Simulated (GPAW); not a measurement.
An input for GPAW 26.7.0 (VBiO4 (Dreyerite)):

```python
import json
import numpy as np
from gpaw.mpi import world
from gpaw.response.g0w0 import G0W0

gw = G0W0('full.gpw',
    filename='gw',
    kpts=[0, 7],
    bands=(50, 54),
    ecut=30,
    nbands=65,
    integrate_gamma='WS',
    ppa=True)
gw.calculate()
res = {mode: {k: v for k, v in r.items() if k != 'sigma_eskwn'}
       for mode, r in gw.all_results.items()}

if world.rank == 0:
    with open('result.json', 'w') as f:
        json.dump(res, f, default=lambda x: x.tolist())
```

```sh
mpirun -n 4 gpaw python run.py
```

The stored states that it reads are on a 4×4×4 mesh. It takes space group I4_1/amd (No. 141, tetragonal). Conventional cell: a = 7.303 Å, b = 7.303 Å, c = 6.584 Å, α = 90.00°, β = 90.00°, γ = 90.00°. Nearest to V lie 4 O at 1.70 Å. Nearest to Bi lie 8 O at 2.41 to 2.55 Å. O has 1 V at 1.70 Å and 2 Bi at 2.41 to 2.55 Å nearest. Farther neighbours and most contacts between anions are not listed.

Question: Estimate wall time and host memory on 4 MPI ranks of Arm Neoverse V2, shared host.

It took 86 s; on shared hardware allow 43 s to 2.9 min. Peak host memory was 4.7 GiB.

The screening grows as filled bands × empty bands × pairs of k points, times the square of the screening basis for the matrix.

[Paths, hosts, dates, memory and timing lines, banners, echoed tables and standing remarks are left out of the program output.]

[Logs are printed without paths, hosts, clocks, repeated set-up lines and the standing remarks that a program may print on its own settings, such as how far it seeks lower states.]

[Runs of the session that timed out or met a known fault of the program may be left out.]

[Hosts, paths, dates, database ids (printed as entryN), source tags and the programs' standing remarks are cut or masked in the printed files.]
